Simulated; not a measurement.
**HRh (Fm-3m): relaxing the cell for a phonon run**

Aim: bring HRh (Fm-3m) to small forces and stress, as phonons need.

Program: an electronic-structure code. Level of theory: DFT PBEsol, scalar-relativistic, plane waves, PAW; PAW set soft_1. Results are calculated unless marked as measured.

Most raw output is cut from this account.

### Step 1. The structure

Symmetry: Fm-3m, No. 225, cubic system. Conventional cell: a = 4.025 Å, b = 4.025 Å, c = 4.025 Å, α = 90.00°, β = 90.00°, γ = 90.00°. Nearest to H lie 6 Rh at 2.01 Å. Rh has 6 H at 2.01 Å nearest. Farther neighbours are not listed.

Coordinates:

```cif
data_structure
_symmetry_space_group_name_H-M 'Fm-3m'
_symmetry_Int_Tables_number 225
_cell_length_a 4.0250
_cell_length_b 4.0250
_cell_length_c 4.0250
_cell_angle_alpha 90.000
_cell_angle_beta 90.000
_cell_angle_gamma 90.000
_cell_volume 65.21
loop_
_atom_site_label
_atom_site_type_symbol
_atom_site_symmetry_multiplicity
_atom_site_Wyckoff_symbol
_atom_site_fract_x
_atom_site_fract_y
_atom_site_fract_z
_atom_site_occupancy
H1 H 4 b 0.50000 0.00000 0.00000 1
Rh1 Rh 4 a 0.00000 0.00000 0.00000 1
```

### Step 2. A coarse first look

First a cheap look: the gap decides the mesh and the occupations, the pressure tells how far the cell has to move.

Input file input.yaml:

```yaml
crystal:
  lattice:
    - [0.0, 2.0124788818, 2.0124788818]
    - [2.0124788818, 0.0, 2.0124788818]
    - [2.0124788818, 2.0124788818, 0.0]
  atoms:
    - { symbol: H, position: [0.5, 0.5, 0.5] }
    - { symbol: Rh, position: [0.0, 0.0, 0.0], spin: 1.0 }
kpoints:
  mp_grid: { grid: [8, 8, 8] }
hamiltonian:
  xc: pbesol
  pseudopotentials: { kind: paw, paw: { folder: soft_1 }, xc_functional: pbe }
scf:
  occupations: { method: gaussian, width: 0.1 }
  lower_state_search: "off"
output:
  forces: true
  stress: true
  eigenvalues: true
  populations: true
magnetization:
  spin_polarized: true
```

The run is started by

```console
> dft run input.yaml --threads 4 --pin off --max-ram 10240MiB --backend cpu --events-out ev --progress --plain --runs-dir out
```

It took 0.91 s on 4 threads of Intel Xeon Platinum 8375C at 2.90GHz (Ice Lake), shared host; peak memory 0.3 GiB.

Numbers from this step:

| Property | Result |
| --- | --- |
| pressure | -6.665 GPa |
| volume per atom | 8.151 Å³ |
| gap on the k-mesh | 0 eV |

The coarse mesh shows no gap and a pressure of -6.7 GPa.

### Step 3. Relaxation

Harmonic phonons are second derivatives at a point where the forces vanish, and they are wanted at zero stress, so atoms and cell are relaxed first.

Input file input.yaml:

```yaml
crystal:
  lattice:
    - [0.0, 2.0124788818, 2.0124788818]
    - [2.0124788818, 0.0, 2.0124788818]
    - [2.0124788818, 2.0124788818, 0.0]
  atoms:
    - { symbol: H, position: [0.5, 0.5, 0.5] }
    - { symbol: Rh, position: [0.0, 0.0, 0.0] }
kpoints:
  mp_grid: { grid: [18, 18, 18] }
hamiltonian:
  xc: pbesol
  pseudopotentials: { kind: paw, paw: { folder: soft_1 }, xc_functional: pbe }
scf:
  occupations: { method: gaussian, width: 0.1 }
output:
  forces: true
  stress: true
  eigenvalues: true
  write_density: true
  write_potential: true
  elf: true
  volumetric_format: npy
relax:
  adjacent_minimum: "off"
  f_tol: 0.005
  max_steps: 80
  cell: { stress_tol: 0.05 }
```

The job ended after 3.5 s (4 threads; peak memory 0.4 GiB; 12 s of CPU time).

The steps of the relaxation:

| step | energy less that of the first step (eV) | largest force component (eV/Å) | pressure (GPa) | volume (Å³) |
| --- | --- | --- | --- | --- |
| 1 | 0.0000 | 0.0000 | -6.43 | 16.30 |
| 2 | 0.0002 | 0.0000 | 7.58 | 15.45 |
| 3 | -0.0092 | 0.0000 | -0.35 | 15.90 |
| 4 | -0.0092 | 0.0000 | 0.00 | 15.88 |
| 5* | -0.0088 | 0.0000 | 0.00 | 15.88 |

Relaxation steps marked * repeat the geometry before them on a plane-wave basis chosen anew for their cell, so energy and pressure can jump there. Relaxation step 2 was tried and not accepted.

The run keeps the 48 symmetry operations that it works with, so distortions that break them were not tested.

| conventional cell, symmetrised | before | after | change |
| --- | --- | --- | --- |
| a (Å) | 4.025 | 3.990 | -0.9 % |
| b (Å) | 4.025 | 3.990 | -0.9 % |
| c (Å) | 4.025 | 3.990 | -0.9 % |
| volume (Å³/atom) | 8.15 | 7.94 | -2.6 % |

The relaxed structure:

```cif
data_structure
_symmetry_space_group_name_H-M 'P 1'
_symmetry_Int_Tables_number 1
_cell_length_a 2.8212
_cell_length_b 2.8212
_cell_length_c 2.8212
_cell_angle_alpha 60.000
_cell_angle_beta 60.000
_cell_angle_gamma 60.000
_cell_volume 15.88
loop_
_atom_site_label
_atom_site_type_symbol
_atom_site_fract_x
_atom_site_fract_y
_atom_site_fract_z
_atom_site_occupancy
H1 H 0.50000 0.50000 0.50000 1
Rh2 Rh 0.00000 0.00000 0.00000 1
```

This step gave:

```yaml
pressure: -6.17e-4 GPa
volume_per_atom: 7.938 Å³
```

ELF in the ac plane of the conventional cell at fractional y = 0.000, with atoms of H and Rh within 0.2 Å of it. It is the smooth field of the valence electrons, not physical close to the nuclei.

Ten even steps from '0' (0.22) to '9' (0.94), each cell a mean:
```
66410489620256
54200244310135
32000000000012
00000011000000
22000244320012
75202466530036
97203567641049
96202566641048
43101355420024
00000123200000
10000000000001
43200122200024
65300367520246
76410499720356
```
Columns run along a (4.0 Å), rows up along c (4.0 Å), edges of the conventional cell, whose origin can differ from the input's. Atoms in or near the plane, at fractional coordinates: H at (0.50, 0.00), H at (0.00, 0.50), Rh at (0.00, 0.00), Rh at (0.50, 0.50).

Electrostatic potential energy in the ac plane of the conventional cell at fractional y = 0.000, with atoms of H and Rh within 0.2 Å of it. With pseudopotentials it is smooth inside the atoms' cores, unlike the true potential.

Ten even steps from '_' (-62 eV) to '@' (20 eV), each cell a mean:
```
__..==%%@@@@##**%%@@@@**--__
::--**@@@@@@@@@@@@@@@@##++--
++**%%@@@@@@@@@@@@@@@@@@##**
@@@@@@@@@@@@%%##%%@@@@@@@@@@
@@@@@@@@%%**==--==##@@@@@@@@
##@@@@@@**--..__::==%%@@@@%%
++##@@@@++::______--##@@@@**
**%%@@@@**--____..==%%@@@@##
@@@@@@@@##++--::--**@@@@@@@@
@@@@@@@@@@##**++**%%@@@@@@@@
##%%@@@@@@@@@@@@@@@@@@@@@@%%
--==##@@@@@@@@@@@@@@@@%%**==
__::==%%@@@@%%##@@@@@@**--..
____--##@@@@**++##@@@@++::__
```
Columns run along a (4.0 Å; values clipped at the 3rd and 97th percentile), rows up along c (4.0 Å), edges of the conventional cell, whose origin can differ from the input's. Atoms in or near the plane, at fractional coordinates: H at (0.50, 0.00), H at (0.00, 0.50), Rh at (0.00, 0.00), Rh at (0.50, 0.50).

Valence density in the ac plane of the conventional cell at fractional y = 0.000, with atoms of H and Rh within 0.2 Å of it. It is the smooth field of the valence electrons, not physical close to the nuclei.

Ten even steps from '_' (0 e/Å³) to '@' (14 e/Å³), each cell a mean:
```
%%**::________________..==##
==--..__________________::==
..________________________..
____________________________
__________..::--::__________
__________--**##++::________
________..==%%@@##--________
________..==##%%**::________
__________::====--..________
____________....____________
____________________________
--::____________________..::
##++::__________________--**
@@##--________________..==%%
```
Columns run along a (4.0 Å), rows up along c (4.0 Å), edges of the conventional cell, whose origin can differ from the input's. Atoms in or near the plane, at fractional coordinates: H at (0.50, 0.00), H at (0.00, 0.50), Rh at (0.00, 0.00), Rh at (0.50, 0.50).

In this step the volume went from 8.15 to 7.94 Å³/atom.

### Step 4. Tight relaxation

Phonons need a cell at rest on their own settings, so the relaxation is repeated with tight tolerances on forces and stress on the k mesh and occupations of the first response run.

Input file input.yaml:

```yaml
crystal:
  lattice:
    - [0.0, 1.9948554902, 1.9948554902]
    - [1.9948554902, 0.0, 1.9948554902]
    - [1.9948554902, 1.9948554902, 0.0]
  atoms:
    - { symbol: H, position: [0.5, 0.5, 0.5] }
    - { symbol: Rh, position: [0.0, 0.0, 0.0] }
kpoints:
  mp_grid: { grid: [20, 20, 20] }
hamiltonian:
  xc: pbesol
  pseudopotentials: { kind: paw, paw: { folder: soft_1 }, xc_functional: pbe }
scf:
  occupations: { method: methfessel_paxton, width: 0.2 }
output:
  forces: true
  stress: true
  eigenvalues: true
relax:
  adjacent_minimum: "off"
  f_tol: 0.001
  max_steps: 60
  cell: { stress_tol: 0.01 }
```

Wall time 3.1 s (4 threads); peak memory 0.42 GiB; 10 s of CPU time.

Little changed from the start: no atom moved by 0.005 Å and no cell edge by 0.1 %.

Numbers from this step:

```yaml
pressure: 1.44e-4 GPa
```

The forces vanish by symmetry and the pressure is 0.000 GPa, within the tolerances set. The cell now holds 7.94 Å³/atom.

### Step 5. Outcome

```
space group after relaxation (within 0.01 Å) : Fm-3m
lattice constant a                           : 3.990 Å
lattice constant b                           : 3.990 Å
lattice constant c                           : 3.990 Å
volume per atom                              : 7.94 Å³
```

In words: The forces vanish by symmetry and the pressure is 0.000 GPa, within the tolerances set. The cell now holds 7.94 Å³/atom. The relaxation keeps the symmetry of its start, so it says nothing on stability against lower symmetry. Some magnetic starts kept moments in single points, but the one carried on lost them, and the others were not relaxed, so the runs shown are non-magnetic; if the real compound is magnetic, its cell and modes can differ much. The PAW files were made for PBE and serve the other functionals too.

[Logs are printed without paths, hosts, clocks, repeated set-up lines and the standing remarks that a program may print on its own settings, such as how far it seeks lower states.]

[Hosts, paths, dates, database ids (printed as entryN), source tags and the programs' standing remarks are cut or masked in the printed files.]
